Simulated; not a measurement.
Planning a run of the program on LaRhO3 (Pnma). The input:

```yaml
crystal:
  lattice:
    - [5.7005, 0.0, 0.0]
    - [0.0, 7.8968, 0.0]
    - [0.0, 0.0, 5.5242]
  atoms:
    - { symbol: La, position: [0.44296, 0.25, 0.51397] }
    - { symbol: La, position: [0.05704, 0.75, 0.01397] }
    - { symbol: La, position: [0.94296, 0.25, 0.98603] }
    - { symbol: La, position: [0.55704, 0.75, 0.48603] }
    - { symbol: Rh, position: [0.0, 0.0, 0.5] }
    - { symbol: Rh, position: [0.5, 0.0, 0.0] }
    - { symbol: Rh, position: [0.5, 0.5, 0.0] }
    - { symbol: Rh, position: [0.0, 0.5, 0.5] }
    - { symbol: O, position: [0.2022, 0.0475, 0.803] }
    - { symbol: O, position: [0.2978, 0.9525, 0.303] }
    - { symbol: O, position: [0.7022, 0.4525, 0.697] }
    - { symbol: O, position: [0.7978, 0.5475, 0.197] }
    - { symbol: O, position: [0.7978, 0.9525, 0.197] }
    - { symbol: O, position: [0.7022, 0.0475, 0.697] }
    - { symbol: O, position: [0.2978, 0.5475, 0.303] }
    - { symbol: O, position: [0.2022, 0.4525, 0.803] }
    - { symbol: O, position: [0.0204, 0.25, 0.4082] }
    - { symbol: O, position: [0.4796, 0.75, 0.9082] }
    - { symbol: O, position: [0.5204, 0.25, 0.0918] }
    - { symbol: O, position: [0.9796, 0.75, 0.5918] }
kpoints:
  mp_grid: { grid: [2, 2, 2] }
  band_path:
    path:
      - [0.0, 0.0, 0.0]
      - [0.5, 0.0, 0.0]
      - [0.5, 0.5, 0.0]
      - [0.0, 0.5, 0.0]
      - [0.0, 0.0, 0.5]
      - [0.5, 0.0, 0.5]
      - [0.5, 0.5, 0.5]
      - [0.0, 0.5, 0.5]
      - [0.0, 0.3, 0.0]
    npoints: 1
hamiltonian:
  xc: hse06
scf:
  occupations: { method: fermi_dirac, width: 0.02 }
  n_extra_bands: 20
magnetization:
  noncollinear: true
  spin_orbit: true
output:
  eigenvalues: true
```

```sh
dft run input.yaml --threads 24 --pin off --max-ram 82944MiB --backend cuda --events-out ev --progress --plain --runs-dir out --devices 1 --max-vram 78GiB
```

Q: How long will it take on 1 × NVIDIA GB200 (shared by 2 runs) with 24 threads of Arm Neoverse V2, shared host, and how much memory?

It took 49 s; on shared hardware allow 24 s to 98 s. Peak host memory was 3.9 GiB. The sizes that set the cost: 4875 plane waves a state, 8 irreducible k points and 28 SCF cycles.

Exact exchange couples every pair of k points and filled bands, so it costs far more than a semilocal run.

[Paths, hosts, dates, memory and timing lines, banners, echoed tables and standing remarks are left out of the program output.]

[Logs are printed without paths, hosts, clocks, repeated set-up lines and the standing remarks that a program may print on its own settings, such as how far it seeks lower states.]

[Runs of the session that timed out or met a known fault of the program may be left out.]

[Cells called generated may have been cut or substituted from an entry of the Crystallography Open Database or the Materials Project.]

[Hosts, paths, dates, database ids (printed as entryN), source tags and the programs' standing remarks are cut or masked in the printed files.]
